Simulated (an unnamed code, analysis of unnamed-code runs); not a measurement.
# The substitutional impurity Zn_Al in AlAs (F-43m) at charge 0

One charge state (0) of a substitutional impurity in AlAs (F-43m), run in a cell of 64 host atoms with 1 Al taken out and 1 Zn put in.

Calculated with the unnamed code; plane-wave PAW DFT, PBE; relaxation and single points of a defect supercell.

## (1) Starting point

The cell holds 64 atoms: 31 Al, 32 As and 1 Zn. Its edges and angles: a = 11.456 Å, b = 11.456 Å, c = 11.456 Å, α = 90.0°, β = 90.0°, γ = 90.0°. It derives from AlAs (space group F-43m). Nearest the centre at fractional (0.500, 0.500, 0.500): Zn57 at 0.00 Å, As53 at 2.48 Å, As31 at 2.48 Å, As8 at 2.48 Å, As46 at 2.48 Å, Al59 at 4.05 Å, Al60 at 4.05 Å, Al58 at 4.05 Å.

As a file:

```xyz
64
Lattice="11.4558 0.0000 0.0000 0.0000 0.0000 -11.4558 0.0000 11.4558 0.0000" Properties=species:S:1:pos:R:3 pbc="T T T"
Al    0.0000    0.0000    0.0000
Al    0.0000    2.8639   -2.8639
Al    2.8639    2.8639    0.0000
Al    2.8639    0.0000   -2.8639
As    1.4320    4.2959   -1.4320
As    1.4320    1.4320   -4.2959
As    4.2959    1.4320   -1.4320
As    4.2959    4.2959   -4.2959
Al    0.0000    5.7279    0.0000
Al    0.0000    8.5918   -2.8639
Al    2.8639    8.5918    0.0000
Al    2.8639    5.7279   -2.8639
As    1.4320   10.0238   -1.4320
As    1.4320    7.1599   -4.2959
As    4.2959    7.1599   -1.4320
As    4.2959   10.0238   -4.2959
Al    0.0000    0.0000   -5.7279
Al    0.0000    2.8639   -8.5918
Al    2.8639    2.8639   -5.7279
Al    2.8639    0.0000   -8.5918
As    1.4320    4.2959   -7.1599
As    1.4320    1.4320  -10.0238
As    4.2959    1.4320   -7.1599
As    4.2959    4.2959  -10.0238
Al    0.0000    5.7279   -5.7279
Al    0.0000    8.5918   -8.5918
Al    2.8639    8.5918   -5.7279
Al    2.8639    5.7279   -8.5918
As    1.4320   10.0238   -7.1599
As    1.4320    7.1599  -10.0238
As    4.2959    7.1599   -7.1599
As    4.2959   10.0238  -10.0238
Al    5.7279    0.0000    0.0000
Al    5.7279    2.8639   -2.8639
Al    8.5918    2.8639    0.0000
Al    8.5918    0.0000   -2.8639
As    7.1599    4.2959   -1.4320
As    7.1599    1.4320   -4.2959
As   10.0238    1.4320   -1.4320
As   10.0238    4.2959   -4.2959
Al    5.7279    5.7279    0.0000
Al    5.7279    8.5918   -2.8639
Al    8.5918    8.5918    0.0000
Al    8.5918    5.7279   -2.8639
As    7.1599   10.0238   -1.4320
As    7.1599    7.1599   -4.2959
As   10.0238    7.1599   -1.4320
As   10.0238   10.0238   -4.2959
Al    5.7279    0.0000   -5.7279
Al    5.7279    2.8639   -8.5918
Al    8.5918    2.8639   -5.7279
Al    8.5918    0.0000   -8.5918
As    7.1599    4.2959   -7.1599
As    7.1599    1.4320  -10.0238
As   10.0238    1.4320   -7.1599
As   10.0238    4.2959  -10.0238
Zn    5.7279    5.7279   -5.7279
Al    5.7279    8.5918   -8.5918
Al    8.5918    8.5918   -5.7279
Al    8.5918    5.7279   -8.5918
As    7.1599   10.0238   -7.1599
As    7.1599    7.1599  -10.0238
As   10.0238    7.1599   -7.1599
As   10.0238   10.0238  -10.0238
```

Known beforehand: the electronic dielectric constant, 9.50, and the static one, 11.56, from a response run on this crystal (DFPT, PBE) at that run's own cell.

The cell's shortest repeat is 11.5 Å.

The run is spin-polarised, with the moment locked to 1 μB.

## (2) Geometry, PBE

Random displacements of about 0.05 Å break the site symmetry at the start, so that the relaxation can reach a distorted minimum if there is one. Forces are taken at the zone centre alone. The electron count is odd, so at least one spin is unpaired; this run locks the moment at 1 μB.

Contents of q0_M1.relax_smeared/input.yaml:

```yaml
crystal:
  lattice:
    - [5.72788361, 0.0, 0.0]
    - [0.0, 0.0, -5.72788361]
    - [0.0, 5.72788361, 0.0]
  atoms:
    - { symbol: Al, position: [0.0, 0.0, 0.0] }
    - { symbol: Al, position: [0.0, 0.5, 0.5] }
    - { symbol: Al, position: [0.5, 0.0, 0.5] }
    - { symbol: Al, position: [0.5, 0.5, 0.0] }
    - { symbol: As, position: [0.25, 0.25, 0.75] }
    - { symbol: As, position: [0.25, 0.75, 0.25] }
    - { symbol: As, position: [0.75, 0.25, 0.25] }
    - { symbol: As, position: [0.75, 0.75, 0.75] }
  supercell: [2, 2, 2]
  defects: [{ substitution: { at: 56, symbol: Zn } }]
basis:
  ecutwfc: 420
  xc_grid: 2
hamiltonian:
  xc: pbe
kpoints:
  mp_grid: { grid: [1, 1, 1] }
magnetization:
  spin_polarized: true
  initial_magnetization: 1
  spin_locking: { lock_magnetization: hard }
scf:
  occupations: { method: fermi_dirac, width: 0.01 }
  max_iter: 100
output:
  forces: true
  charged_corrections: { epsilon: 9.5, static_epsilon: 11.56 }
relax:
  f_tol: 0.01
  max_steps: 80
  random_displacement: { amplitude: 0.05, seed: 2343 }
checkpoint:
  write: "../q0_M1.relax_smeared.run"
  compress: false
  write_wavefunctions: true
  write_every: 100000
```

Command:

```console
dft run input.yaml --threads 4 --pin off --max-ram 14131MiB --backend cpu --events-out ev --progress --plain --runs-dir out
```

Numbers of over 12 decimals in the logs are rounded to 6 here.

Log:

```text
[... repeated set-up lines and file paths are left out, and long positions are rounded to six places ...]
Engine: dft, aarch64-unknown-linux-gnu
Pseudopotentials: kind: paw
Pseudopotential: Al, paw, valence charge 3, recommended cutoff 420 eV (normal), Al.paw
Pseudopotential: As, paw, valence charge 15, recommended cutoff 420 eV (normal), As.paw
Pseudopotential: Zn, paw, valence charge 12, recommended cutoff 420 eV (normal), Zn.paw
Functional definition: PBE
  parameter kappa = 0.804
  parameter beta = 0.066725
  exchange = pbe_x(kappa = kappa, mu = beta*pi^2/3)
  correlation = pbe_c(beta = beta)
Crystal: 64 atoms, lattice volume = 1503.393 Å³
Basis set: ecut = 420 eV, 29423 PW (Γ), exchange–correlation on 160×160×160 points (8 copies of the dense FFT grid, shifted against one another)
Bands: 357, of which v1, the nominal top of the filled ones, is band 293 counted from 1 (292 counted from 0)
Symmetry: 1 space group operations
k-points: 1
Non-local potential: Al, projectors of the file, l = 0: 2, l = 1: 2, l = 2: 1
Non-local potential: As, projectors of the file, l = 0: 2, l = 1: 2, l = 2: 3, l = 3: 1
Non-local potential: Zn, projectors of the file, l = 0: 2, l = 1: 2, l = 2: 3, l = 3: 1
PAW form: soft (Blöchl's): semilocal exchange-correlation on the pseudo side does not see the compensation charge
PAW one-centre angular grid: Al, 110 points (default); XC on 64 Gauss nodes
PAW one-centre angular grid: As, 590 points (default); XC on 64 Gauss nodes
PAW one-centre angular grid: Zn, 590 points (default); XC on 64 Gauss nodes
Initial density: superposition of atomic densities (chi_scale 0.1, normalization cell)
Starting moments: Σ|m| = 1 μB on 64 of 64 sites
Initial wavefunctions: pseudopotential atomic-orbital guess
Functional: x = pbe(κ = 0.804, μ = 0.219515), c = pbe(β = 0.066725)
SCF iter   1: F=—  HF=-175410.580767 eV  |F-HF|=—  |Δ(HF+E_count)|=         —  Δρ=1.95e-2 (↑1.95e-2 ↓1.90e-2)  dr2=3.10e1  dr2_m=1.61e-2  M=1.000 μB ∫|m|=1.005 μB  β_m=0.30  ethr=3.10e-3  ⟨swp⟩=5.0  Hψ=2504  notcnv=0  defer=80
preconditioner: auto → Kerker (q_TF=auto, 2.331 Å⁻¹)  [metal: Δε(μ)=0.010 eV  Ē_g=8.550 eV  σ=0.010 eV  W_gap=0.24  n_scr=340 (ndim 8)  ℏωp=15.6 eV  f_vac=0.000  D(μ)=47.57/eV (n_scr^D=364)]
spin=Collinear: Kerker preconditioning applied to the charge; magnetization (m = ρ↑ − ρ↓) channel mixes plain (no charge-response kernel on spin).
SCF iter   2: F=—  HF=-175407.655406 eV  |F-HF|=—  |Δ(HF+E_count)|=    2.93e0  Δρ=1.52e-2 (↑1.52e-2 ↓1.48e-2)  dr2=1.87e1  dr2_m=7.40e-3  M=1.000 μB ∫|m|=1.008 μB  β_m=0.65  ethr=3.10e-3  ⟨swp⟩=2.0  Hψ=838  notcnv=0  defer=94
SCF iter   3: F=—  HF=-175403.859588 eV  |F-HF|=—  |Δ(HF+E_count)|=    3.80e0  Δρ=6.22e-3 (↑5.76e-3 ↓6.22e-3)  dr2=1.72e0  dr2_m=1.24e-3  M=1.000 μB ∫|m|=1.061 μB  β_m=0.54  ethr=3.10e-3  ⟨swp⟩=2.0  Hψ=866  notcnv=0  defer=94
SCF iter   4: F=—  HF=-175403.178276 eV  |F-HF|=—  |Δ(HF+E_count)|=   6.81e-1  Δρ=2.10e-3 (↑2.10e-3 ↓2.03e-3)  dr2=2.90e-1  dr2_m=1.93e-4  M=1.000 μB ∫|m|=1.071 μB  β_m=0.68  ethr=2.93e-4  ⟨swp⟩=4.0  Hψ=1288  notcnv=0  defer=112
SCF iter   5: F=—  HF=-175403.301353 eV  |F-HF|=—  |Δ(HF+E_count)|=   1.23e-1  Δρ=9.73e-4 (↑9.73e-4 ↓9.72e-4)  dr2=8.72e-2  dr2_m=1.38e-5  M=1.000 μB ∫|m|=1.070 μB  β_m=0.69  ethr=4.95e-5  ⟨swp⟩=2.0  Hψ=1040  notcnv=0  defer=112
SCF iter   6: F=—  HF=-175403.358757 eV  |F-HF|=—  |Δ(HF+E_count)|=   5.74e-2  Δρ=3.72e-4 (↑3.72e-4 ↓3.66e-4)  dr2=1.50e-2  dr2_m=7.62e-6  M=1.000 μB ∫|m|=1.069 μB  β_m=0.85  ethr=1.49e-5  ⟨swp⟩=3.0  Hψ=892  notcnv=0  defer=112
SCF iter   7: F=—  HF=-175403.369684 eV  |F-HF|=—  |Δ(HF+E_count)|=   1.09e-2  Δρ=1.42e-4 (↑1.42e-4 ↓1.41e-4)  dr2=2.18e-3  dr2_m=1.50e-6  M=1.000 μB ∫|m|=1.067 μB  β_m=0.92  ethr=2.56e-6  ⟨swp⟩=2.0  Hψ=884  notcnv=0  defer=112
SCF iter   8: F=—  HF=-175403.370380 eV  |F-HF|=—  |Δ(HF+E_count)|=   6.96e-4  Δρ=2.97e-5 (↑2.89e-5 ↓2.97e-5)  dr2=4.00e-4  dr2_m=1.70e-7  M=1.000 μB ∫|m|=1.067 μB  β_m=0.95  ethr=3.73e-7  ⟨swp⟩=3.0  Hψ=1424  notcnv=0  defer=112
SCF iter   9: F=—  HF=-175403.370387 eV  |F-HF|=—  |Δ(HF+E_count)|=   6.72e-6  Δρ=2.00e-5 (↑1.96e-5 ↓2.00e-5)  dr2=2.25e-4  dr2_m=3.08e-8  M=1.000 μB ∫|m|=1.067 μB  β_m=0.84  ethr=6.83e-8  ⟨swp⟩=2.0  Hψ=1188  notcnv=0  defer=112
SCF iter  10: F=—  HF=-175403.370359 eV  |F-HF|=—  |Δ(HF+E_count)|=   2.77e-5  Δρ=1.55e-5 (↑1.52e-5 ↓1.55e-5)  dr2=8.46e-5  dr2_m=5.49e-9  M=1.000 μB ∫|m|=1.067 μB  β_m=0.89  ethr=3.84e-8  ⟨swp⟩=2.0  Hψ=908  notcnv=0  defer=112
SCF iter  11: F=—  HF=-175403.370348 eV  |F-HF|=—  |Δ(HF+E_count)|=   1.10e-5  Δρ=7.44e-6 (↑7.39e-6 ↓7.44e-6)  dr2=6.99e-6  dr2_m=1.43e-9  M=1.000 μB ∫|m|=1.067 μB  β_m=0.95  ethr=1.45e-8  ⟨swp⟩=2.0  Hψ=908  notcnv=0  defer=112
SCF iter  12: F=-175403.370348 eV  HF=-175403.370349 eV  |F-HF|=6.67e-7  |Δ(HF+E_count)|=   6.28e-7  Δρ=2.38e-6 (↑2.38e-6 ↓2.38e-6)  dr2=1.27e-6  dr2_m=2.64e-10  M=1.000 μB ∫|m|=1.067 μB  ethr=4.27e-10  ⟨swp⟩=4.0  Hψ=2091  notcnv=0
SCF 1 converged in 12 iterations: F = -175403.370348 eV  dr2 = 1.27e-6
  greatest PAW one-centre occupation: 0.999 electrons in one spin orbital (limit 2), on the As atom at site 45 (counted from 0), in its partial waves of l = 2
relax step   1: F+E_penalty+E_count = -175403.37034814 eV  Δ(F+E_penalty+E_count) = +0.000e0 eV  max|allowed force component| = 8.215e-1 eV/Å  Δτ_max = 0.0000 Å  (12 SCF iters, dr2 threshold 2.50e-6 eV, accepted)
[... the SCF cycles and remarks between the steps are left out from here to the last step ...]
relax step   2: F+E_penalty+E_count = -175404.05613495 eV  Δ(F+E_penalty+E_count) = -6.858e-1 eV  max|allowed force component| = 1.883e-1 eV/Å  Δτ_max = 0.0855 Å  (8 SCF iters, dr2 threshold 4.22e-5 eV, accepted)
relax step   3: F+E_penalty+E_count = -175404.09755901 eV  Δ(F+E_penalty+E_count) = -4.142e-2 eV  max|allowed force component| = 7.319e-2 eV/Å  Δτ_max = 0.0408 Å  (8 SCF iters, dr2 threshold 2.22e-6 eV, accepted)
relax step   4: F+E_penalty+E_count = -175404.09935380 eV  Δ(F+E_penalty+E_count) = -1.795e-3 eV  max|allowed force component| = 2.022e-2 eV/Å  Δτ_max = 0.0110 Å  (8 SCF iters, dr2 threshold 3.35e-7 eV, accepted)
relax step   5: F+E_penalty+E_count = -175404.09970721 eV  Δ(F+E_penalty+E_count) = -3.534e-4 eV  max|allowed force component| = 1.459e-2 eV/Å  Δτ_max = 0.0059 Å  (7 SCF iters, accepted)
relax step   6: F+E_penalty+E_count = -175404.10017664 eV  Δ(F+E_penalty+E_count) = -4.694e-4 eV  max|allowed force component| = 2.395e-2 eV/Å  Δτ_max = 0.0102 Å  (7 SCF iters, accepted)
relax step   7: F+E_penalty+E_count = -175404.10039102 eV  Δ(F+E_penalty+E_count) = -2.144e-4 eV  max|allowed force component| = 1.920e-2 eV/Å  Δτ_max = 0.0032 Å  (6 SCF iters, dr2 threshold 2.99e-7 eV, accepted)
relax step   8: F+E_penalty+E_count = -175404.10053932 eV  Δ(F+E_penalty+E_count) = -1.483e-4 eV  max|allowed force component| = 3.486e-3 eV/Å  Δτ_max = 0.0068 Å  (6 SCF iters, dr2 threshold 2.37e-7 eV, accepted)
iter 1 solved again at ethr=1.40e-12 eV; its pass at ethr=3.10e-3 eV (dr2=8.19e-9 eV) is discarded
SCF iter   1: F=—  HF=-175404.100539 eV  |F-HF|=—  |Δ(HF+E_count)|=         —  Δρ=4.54e-7 (↑3.35e-7 ↓4.54e-7)  dr2=8.21e-9  dr2_m=6.72e-10  M=1.000 μB ∫|m|=1.070 μB  β_m=0.30  ethr=1.40e-12  ⟨swp⟩=1.0  Hψ=1984  notcnv=0  defer=112
SCF iter   2: F=-175404.100539 eV  HF=-175404.100539 eV  |F-HF|=4.25e-9  |Δ(HF+E_count)|=   2.10e-9  Δρ=3.43e-7 (↑2.53e-7 ↓3.43e-7)  dr2=4.58e-9  dr2_m=4.06e-10  M=1.000 μB ∫|m|=1.070 μB  ethr=1.40e-12  ⟨swp⟩=3.0  Hψ=1317  notcnv=0
SCF 9 converged in 2 iterations: F = -175404.100539 eV  dr2 = 4.58e-9
relax step   9: F+E_penalty+E_count = -175404.10053932 eV  Δ(F+E_penalty+E_count) = -2.532e-9 eV  max|allowed force component| = 3.487e-3 eV/Å  Δτ_max = 0.0000 Å  (2 SCF iters, accepted)
NSCF: frozen V_eff on 1 k-points
the band table was solved once a step of the walk had ended and its energy, with any forces and stress, was formed, with the checks that follow a solve (2882 applications of the Hamiltonian). They found nothing against the state; [...]
SCF converged after 2 iterations
Magnetization: 1.0000 μB (293.0000 up, 292.0000 down)
Absolute magnetization: 1.0652 μB (∫|ρ↑−ρ↓|, with the PAW one-centre terms)
Spin contamination: 0.0003 ħ² per cell (⟨S²⟩ above its minimum at these occupations)
Per-site moments (μB) at R_I (Å): [(0.00139106, 1.022402), (0.00121433, 1.022025), (0.00171643, 1.022488), [... 61 left out ...]
Free energy (F): -175404.100539 eV
Harris-Foulkes:  -175404.100539 eV  (|F-HF|=4.25e-9)
Internal energy: -175404.092226 eV  (E = F + TS)
E sigma→0 (E₀):  -175404.096383 eV
Entropy (-TS):   -0.008313 eV (-0.130 meV/atom)
Fermi energy:    6.141546 (↑ 6.822758, ↓ 6.139697) eV
--- Per-component energies (eV) ---
  E_band       = -8680.592780
  E_kinetic    = 4145.127208
  E_local      = -70868.528006  (includes V_loc(G=0)·N_el)
  E_nonlocal   = -20520.269709
  E_hartree    = 37576.756999
  E_xc         = -3894.760253
  E_vxc        = -3475.210812  (∫ρ·V_xc dr)
  E_paw        = -75060.126441  (= ΣΔE_a)
  E_vpaw       = 6884.774484  (= ΣTr[D̂ρ^β])
  E_aug_tail   = -0.000146  (compensation charges beyond the density's cutoff)
  E_ewald      = -46782.291879
  E_smearing   = -0.008313  (= −TS)
  E_closure    = 0.000000  (closes the sum)
  Σ components = -175404.100539   (vs F -175404.100539, Δ=0.00e0)
--- Forces (eV/Å), atoms counted from 1 ---
  atom   1  Al    -0.00068557    -0.00004030     0.00059396
  atom   2  Al    -0.00038956     0.00054862     0.00128432
  [... 5 atoms left out ...]
  atom   8  As    -0.00218465    -0.00201805     0.00060754
  [... 18 atoms left out ...]
  atom  27  Al    -0.00058212    -0.00066119     0.00009165
  [... 3 atoms left out ...]
  atom  31  As    -0.00024082    -0.00136709     0.00218696
  [... 2 atoms left out ...]
  atom  34  Al     0.00040969     0.00072976    -0.00036020
  [... 7 atoms left out ...]
  atom  42  Al    -0.00017990    -0.00063914     0.00014207
  [... 1 atom left out ...]
  atom  44  Al    -0.00084069     0.00087657    -0.00057642
  [... 1 atom left out ...]
  atom  46  As     0.00022504    -0.00108894     0.00218900
  [... 6 atoms left out ...]
  atom  53  As     0.00042201    -0.00058583     0.00155941
  [... 3 atoms left out ...]
  atom  57  Zn     0.00142456     0.00168740    -0.00259997
  atom  58  Al     0.00009581     0.00090326     0.00033210
  [... 6 atoms left out ...]
  max |Σ_I F_I| component: 1.55e-5 eV/Å
--- Band table (eV) ---
  k-point 0 ↑: bands = ["-28.3707", "-28.3704", "-28.3702", "-28.3686", [... 349 left out ...] "11.5873", "11.6041", "11.6047", "11.6049"]
  k-point 0 ↓: bands = ["-28.3664", "-28.3661", "-28.3659", "-28.3637", [... 349 left out ...] "11.5915", "11.6093", "11.6094", "11.6095"]
--- Relaxed structure (9 steps of the walk, 9 accepted, 0 SCFs on fresh bases) ---
  F+E_penalty+E_count = -175404.10053932 eV   max|allowed force component| = 3.487e-3 eV/Å
  atoms:
    - { symbol: Al, position: [-5.122445760778294e-5, 0.000257, -0.000127] }
    - { symbol: Al, position: [-0.000241, 0.250401, 0.250093] }
    [... 5 atoms left out ...]
    - { symbol: As, position: [0.375672, 0.374182, 0.375611] }
    [... 18 atoms left out ...]
    - { symbol: Al, position: [0.250529, 0.502185, 0.749159] }
    [... 3 atoms left out ...]
    - { symbol: As, position: [0.375674, 0.624562, 0.625942] }
    [... 2 atoms left out ...]
    - { symbol: Al, position: [0.498010, 0.250963, 0.250422] }
    [... 7 atoms left out ...]
    - { symbol: Al, position: [0.500835, 0.251059, 0.749076] }
    [... 1 atom left out ...]
    - { symbol: Al, position: [0.749124, 0.251059, 0.500753] }
    [... 1 atom left out ...]
    - { symbol: As, position: [0.626002, 0.374201, 0.625954] }
    [... 6 atoms left out ...]
    - { symbol: As, position: [0.625963, 0.624544, 0.375625] }
    [... 3 atoms left out ...]
    - { symbol: Zn, position: [0.499032, 0.501104, 0.498994] }
    - { symbol: Al, position: [0.498022, 0.749725, 0.749154] }
    [... 6 atoms left out ...]
```

It took 3.2 min on 4 threads of Arm Neoverse V2, shared host; peak memory 3.1 GiB; 12 min of CPU time.

Step by step:

```
step  energy less that of the first step (eV)  largest force component (eV/Å)
   1                                   0.0000                          0.8215
   2                                  -0.6858                          0.1883
   3                                  -0.7272                          0.0732
   4                                  -0.7290                          0.0202
   5                                  -0.7294                          0.0146
   6                                  -0.7298                          0.0239
   7                                  -0.7300                          0.0192
   8                                  -0.7302                          0.0035
   9                                  -0.7302                          0.0035
```

The atoms that moved most (Å, from the sites as typed, ahead of the random displacement):

```
atom      dx      dy      dz  length
Al51  -0.010   0.005  -0.025   0.027
Al27   0.005  -0.010  -0.024   0.027
Al60  -0.010  -0.024   0.004   0.027
Al34  -0.024   0.004  -0.010   0.027
Al58  -0.024  -0.011   0.004   0.027
Al12   0.004  -0.024  -0.010   0.027
Al50   0.020   0.011   0.011   0.025
Al28   0.011   0.019   0.011   0.025
```

The largest force component ends at 0.0035 eV/Å, within the tolerance of 0.01 eV/Å. The energy fell by 0.73 eV, counted from the randomly displaced start.

Neighbours of Zn57 at the end:

```
atom  distance (Å)
 As8         2.472
As53         2.472
As31         2.472
As46         2.519
Al19         4.017
Al28         4.018
Al50         4.018
Al27         4.039
Al12         4.040
Al34         4.040
Al51         4.040
Al58         4.040
Al60         4.040
Al42         4.051
Al44         4.051
Al59         4.051
```

[end of part 1 of 2]

[Logs are printed without paths, hosts, clocks, repeated set-up lines and the standing remarks that a program may print on its own settings, such as how far it seeks lower states.]

[Hosts, paths, dates, database ids (printed as entryN), source tags and the programs' standing remarks are cut or masked in the printed files.]

[A defect's name tells the site on which it was built; relaxed atoms can leave that site.]

[For some hosts the program warned that the k-mesh of the response run may be too coarse for force constants and the static dielectric constant; such warnings are not shown here.]
